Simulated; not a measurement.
# AlGaN2 (P3m1): Al_i (6-fold void), q = +2, part 2 of 2

How does the lattice of AlGaN2 (P3m1) respond to Al_i (6-fold void) at charge +2, and which states lie at the filling edge? The model is a cell of 72 host atoms with 1 Al put in.

Plane-wave PAW DFT, PBEsol; relaxation and single points of a defect supercell at fixed charge in a uniform background.

So far: Starting point; Geometry, PBEsol.

### Step 3. Single point

Level of this step: plane-wave PAW DFT, PBEsol; single point of a charged defect supercell on the structure relaxed with PBEsol.

The relaxed structure is kept and the sampling changed to a 2×2×2 shifted mesh. This run also reports how far each state near the gap is spread, and the spin density at the nuclei.

The sampling is now a 2×2×2 shifted mesh.

File qp2_M1.point/input.yaml:

```yaml
crystal:
  checkpoint: "../qp2_M1.relax.run"
  host: checkpoint
total_charge: 2
basis:
  ecutwfc: 420
  xc_grid: 2
hamiltonian:
  xc: pbesol
kpoints:
  mp_grid: { grid: [2, 2, 2], shift: [0.5, 0.5, 0.5] }
magnetization:
  spin_polarized: true
  initial_magnetization: 1
  spin_locking: { lock_magnetization: hard }
scf:
  occupations: { method: fermi_dirac, width: 0.01 }
  max_iter: 60
output:
  forces: true
  eigenvalues: true
  charged_corrections:
    epsilon: [5.11, 5.11, 5.28]
    static_epsilon: [9.11, 9.11, 10.27]
    defect_position: [0.111111, 0.222222, 0.152244]
  eigenstates: { localisation: true }
  populations: true
  efg: {}
checkpoint:
  read: "../qp2_M1.relax.run"
  write: "../qp2_M1.point.run"
  compress: false
  write_wavefunctions: false
  write_every: 100000
```

Run with:

```console
$ dft run input.yaml --threads 4 --pin off --max-ram 7536MiB --backend cpu --events-out ev --progress --plain --runs-dir out
```

Numbers of over 12 decimals in the logs are rounded to 6 here.

The log of the run:

```text
[...]
crystal.checkpoint: the structure is that of <dir>, a `relax` run, at its step 8: its result, under pbesol at a charge of 2 e; 73 atoms read, 0 with a starting moment; crystal.structure_sha256 for this input is
[...]
Crystal: 73 atoms, lattice volume = 786.622 Å³
Basis set: ecut = 420 eV, 15335 PW (Γ), exchange–correlation on 128×128×144 points (8 copies of the dense FFT grid, shifted against one another)
Bands: 308, of which v1, the nominal top of the filled ones, is band 235 counted from 1 (234 counted from 0)
Symmetry: 1 space group operations
[...]
k-points: 4 of 8 (time reversal used)
[...]
Starting moments: Σ|m| = 1 μB on 73 of 73 sites; this step starts from the density that it was given
[...]
iter 1 solved again at ethr=7.05e-6 eV; its pass at ethr=3.10e-3 eV (dr2=3.30e-2 eV) is discarded
[...]
SCF iter   8: F=-91057.871964 eV  HF=-91057.871964 eV  |F-HF|=2.23e-9  |Δ(HF+E_count)|=   8.70e-9  Δρ=6.27e-7 (↑6.27e-7 ↓6.22e-7)  dr2=9.42e-9  dr2_m=1.43e-10  M=1.000 μB ∫|m|=1.079 μB  ethr=2.13e-11  ⟨swp⟩=6.4  Hψ=8058  notcnv=0
SCF 1 converged in 8 iterations: F = -91057.871964 eV  dr2 = 9.42e-9
[...]
SCF converged after 8 iterations
Stability checked in part: among states of this total moment the steps that led to this state did not find it unstable. No probe was made; neither looks for a lower state of another moment (fixed_total_moment; see scf.lower_state_search)
Magnetization: 1.0000 μB (235.0000 up, 234.0000 down)
Absolute magnetization: 1.0830 μB (∫|ρ↑−ρ↓|, with the PAW one-centre terms)
[...]
Per-site moments (μB) at R_I (Å): [(0.00185463, 0.776435), (0.0061851, 0.768089), (0.036386, 0.774424), [... 70 left out ...]
Free energy (F): -91057.871964 eV
[...]
Internal energy: -91057.871964 eV  (E = F + TS)
E sigma→0 (E₀):  -91057.871964 eV
Fermi energy:    11.506609 (↑ 11.814015, ↓ 10.125285) eV
[...]
--- Forces (eV/Å), atoms counted from 1 ---
  atom   1  Al     0.02517559    -0.02194775     0.02525099
  atom   2  Ga     0.03900359    -0.02232953     0.01667842
  atom   3  N     -0.10037820     0.04913074    -0.00399581
  atom   4  N      0.00577724     0.06531173    -0.03857998
  [... 5 atoms left out ...]
  atom  10  Ga     0.01880087     0.06680077     0.03612250
  atom  11  N     -0.01716779    -0.06690028     0.03353862
  atom  12  N      0.05516277    -0.01797128    -0.02743852
  [... 23 atoms left out ...]
  atom  36  N     -0.05456928    -0.04159889    -0.04175204
  [... 13 atoms left out ...]
  atom  50  Ga    -0.03830411    -0.05371413     0.02972431
  atom  51  N      0.03973887     0.05045389     0.04903785
  [... 21 atoms left out ...]
  atom  73  Al     0.00904412     0.00028445    -0.02544107
  max |Σ_I F_I| component: 1.07e-4 eV/Å
--- PAW observables at the nuclei: V_zz in 10²¹ V/m², potentials from the cell's mean, atoms counted from 1 ---
  [... 2 lines on atoms farther from the defect left out ...]
  atom   2  Ga V_zz =   +15.307052   η = 0.4328   by run symmetry: allowed
            electrostatic potential = -4133.284226 V   contact ρ = 187033.966471 e/Å³   contact ρ_s (e/Å³): all electrons +0.178002, valence +0.177809
  atom   3  N  V_zz =    -0.383435   η = 0.7508   by run symmetry: allowed
[...]
atom   4  N  V_zz =    -1.951326   η = 0.7962   by run symmetry: allowed
[...]
atom  10  Ga V_zz =   +15.191547   η = 0.4327   by run symmetry: allowed
[...]
atom  11  N  V_zz =    -0.407830   η = 0.6556   by run symmetry: allowed
[...]
atom  12  N  V_zz =    -1.952264   η = 0.7841   by run symmetry: allowed
[...]
atom  36  N  V_zz =    -1.951314   η = 0.7903   by run symmetry: allowed
[...]
atom  50  Ga V_zz =   +15.326870   η = 0.4274   by run symmetry: allowed
[...]
atom  51  N  V_zz =    -0.391759   η = 0.6079   by run symmetry: allowed
[...]
atom  73  Al V_zz =    -0.711206   η = 0.0697   by run symmetry: allowed
[...]
F Makov-Payne    = n/a  (the rows are of the electrons' constant alone; dft place-levels tells what screens the charge)
[...]
--- Band table (eV; the first three rows and the last of 8) ---
[...]
[... further k-points left out ...]
--- Löwdin populations: 73 sites ---
  site symbol       q [e]    m [muB]
     0     Al      1.8794     0.0049
     1     Ga     12.2789     0.0221
     2      N      5.8997     0.0463
     3      N      5.7626     0.1006
  [... 5 atoms left out ...]
     9     Ga     12.2789     0.0222
    10      N      5.9005     0.0474
    11      N      5.7628     0.1020
  [... 23 atoms left out ...]
    35      N      5.7626     0.0998
  [... 13 atoms left out ...]
    49     Ga     12.2791     0.0227
    50      N      5.9012     0.0480
  [... 21 atoms left out ...]
    72     Al      2.1535     0.3076
  spilling = 0.004054 (of n_electrons = 469.000000)
```

Run time: 2.9 min. Hardware: 4 threads of Arm Neoverse V1, shared host; peak memory 4.9 GiB; 11 min of CPU time.

Under PBEsol at a 2×2×2 shifted mesh the largest force component on this structure is 0.10 eV/Å, so it isn't at rest in these settings.

States next to the filling edge at the first k-point, on the run's own zero (eigenstates.tsv). The participation number counts the atoms that a state is spread over, of 73; bands count from 0.

```tsv
spin	band	energy (eV)	occupation	participation	largest share on	share
down	228	8.008	1.00	39.3	N16	0.05
down	229	8.074	1.00	28.9	N20	0.08
down	230	8.117	1.00	41.1	N8	0.05
down	231	8.148	1.00	38.0	N32	0.06
down	232	8.259	1.00	38.6	N24	0.05
down	233	8.367	1.00	35.0	N72	0.06
down	234	11.943	0.00	11.5	Al73	0.22
down	235	12.754	0.00	46.0	Ga50	0.05
down	236	12.940	0.00	59.0	Al73	0.03
down	237	13.003	0.00	43.5	Ga2	0.06
down	238	13.290	0.00	41.5	Ga50	0.07
up	229	8.053	1.00	27.6	N68	0.08
up	230	8.097	1.00	40.7	N8	0.05
up	231	8.132	1.00	37.6	N32	0.06
up	232	8.247	1.00	37.7	N24	0.06
up	233	8.354	1.00	33.2	N72	0.06
up	234	11.290	1.00	9.1	Al73	0.26
up	235	12.669	0.00	41.5	Ga50	0.06
up	236	12.884	0.00	57.2	Al73	0.04
up	237	12.918	0.00	42.5	Ga2	0.06
up	238	13.234	0.00	43.4	Ga50	0.07
up	239	13.368	0.00	49.2	Ga10	0.06
```

Under PBEsol at the first k-point of a 2×2×2 shifted mesh, the highest filled state is spin up, spread over 9 of 73 atoms, and the lowest empty one, 0.65 eV above it, is spin down, spread over 12 of 73 atoms.

Valence electrons by atom (Löwdin), nearest atoms first, with the excess over far atoms of the same element, which can also hold differences between inequivalent host sites (the log counts sites from 0):

```tsv
atom	distance from the centre (Å)	electrons	excess
Al73	0.31	2.154	0.268
N3	2.02	5.900	0.051
N51	2.02	5.901	0.053
N11	2.02	5.901	0.052
Ga50	2.24	12.279	0.033
Ga2	2.24	12.279	0.032
Ga10	2.25	12.279	0.032
N4	2.55	5.763	-0.086
```

The largest moments in the atoms' spheres: N12 0.08, N4 0.08, N36 0.08, Al73 0.07, N51 0.04, N11 0.04 μB.

Contact couplings A = (2/3) μ0 ge μB gN μN ρs / (2S h), for each element's most abundant magnetic isotope:

```tsv
atom	isotope	distance from the centre (Å)	contact spin density (e/Å³)	A (MHz)
Al73	27Al	0.31	5.19	896.1
N12	14N	2.56	0.936	44.8
N4	14N	2.55	0.935	44.8
N36	14N	2.56	0.928	44.5
Ga50	69Ga	2.24	0.181	28.8
Ga2	69Ga	2.24	0.178	28.4
N51	14N	2.02	0.564	27.0
N11	14N	2.02	0.562	26.9
Ga10	69Ga	2.25	0.167	26.6
N3	14N	2.02	0.549	26.3
```

From the caveats of place-levels on the PBEsol run of this state at a 2×2×2 shifted mesh, each cut to its opening words:

- charge +2 (1 μB): it parts from the run at its places by a charge that spreads by about 2.2 Å along one vector (1.4 Å or more is wide), by its potential at epsilon [5.11, 5.11, [...]
- charge +2 (1 μB): its displacements don't fall off away from the defect: farther atoms stand 0.038 Å off the host's places

### Step 4. Outcome

```
charge                                                                 : +2
total moment                                                           : 1.00 μB, locked in the input
energy gained in the first finished relaxation of this state as set up : 5.36 eV, from the start as set up
largest displacement from the places given at the start                : 0.31 Å
neighbours of Al73                                                     : N 1.88, N 1.88, N 1.88, Ga 2.43, Ga 2.43, Ga 2.43, Al 2.45, Al 2.45, Al 2.45 Å
highest filled state at the first k-point                              : spin up, spread over 9 of 73 atoms
lowest empty state at the first k-point                                : 0.65 eV above it, spin down, spread over 12 of 73 atoms
largest contact hyperfine coupling                                     : 896 MHz (27Al, Al73)
```

At charge +2 the cell relaxes by 5.36 eV from its start (a figure that depends in part on that start) in its first finished relaxation; after the last one (PBEsol) atoms stand up to 0.31 Å from the places given at the start; at the first k-point the highest filled state is spread over 9 of 73 atoms and the lowest empty one lies 0.65 eV above it. place-levels (PBEsol) holds charge +2 at 1 μB, and puts (+3/+2) at 2.05 eV (no change of the lowest state) and (+2/+1) at 2.04 eV (no change of the lowest state) above the valence top, with a gap of 2.82 eV. The energy fell by 5.362 eV from the randomly displaced start; against the sites as typed, Al73 ends farthest off, by 0.31 Å, once the mean shift is taken out. Against a neutral run at the same places, place-levels reads the difference in charge as wide (2.22 Å where it is widest against the cell, wide from 1.42 Å); the carrier so read can be that of either run. Keep in mind: PBEsol makes the gap too small and tends to spread out bound carriers; force components of up to 0.10 eV/Å remain in a run at the final settings.

[Logs are printed without paths, hosts, clocks, repeated set-up lines and the standing remarks that a program may print on its own settings, such as how far it seeks lower states.]

[Hosts, paths, dates, database ids (printed as entryN), source tags and the programs' standing remarks are cut or masked in the printed files.]

[A defect's name tells the site on which it was built; relaxed atoms can leave that site.]

[For some hosts the program warned that the k-mesh of the response run may be too coarse for force constants and the static dielectric constant; such warnings are not shown here.]
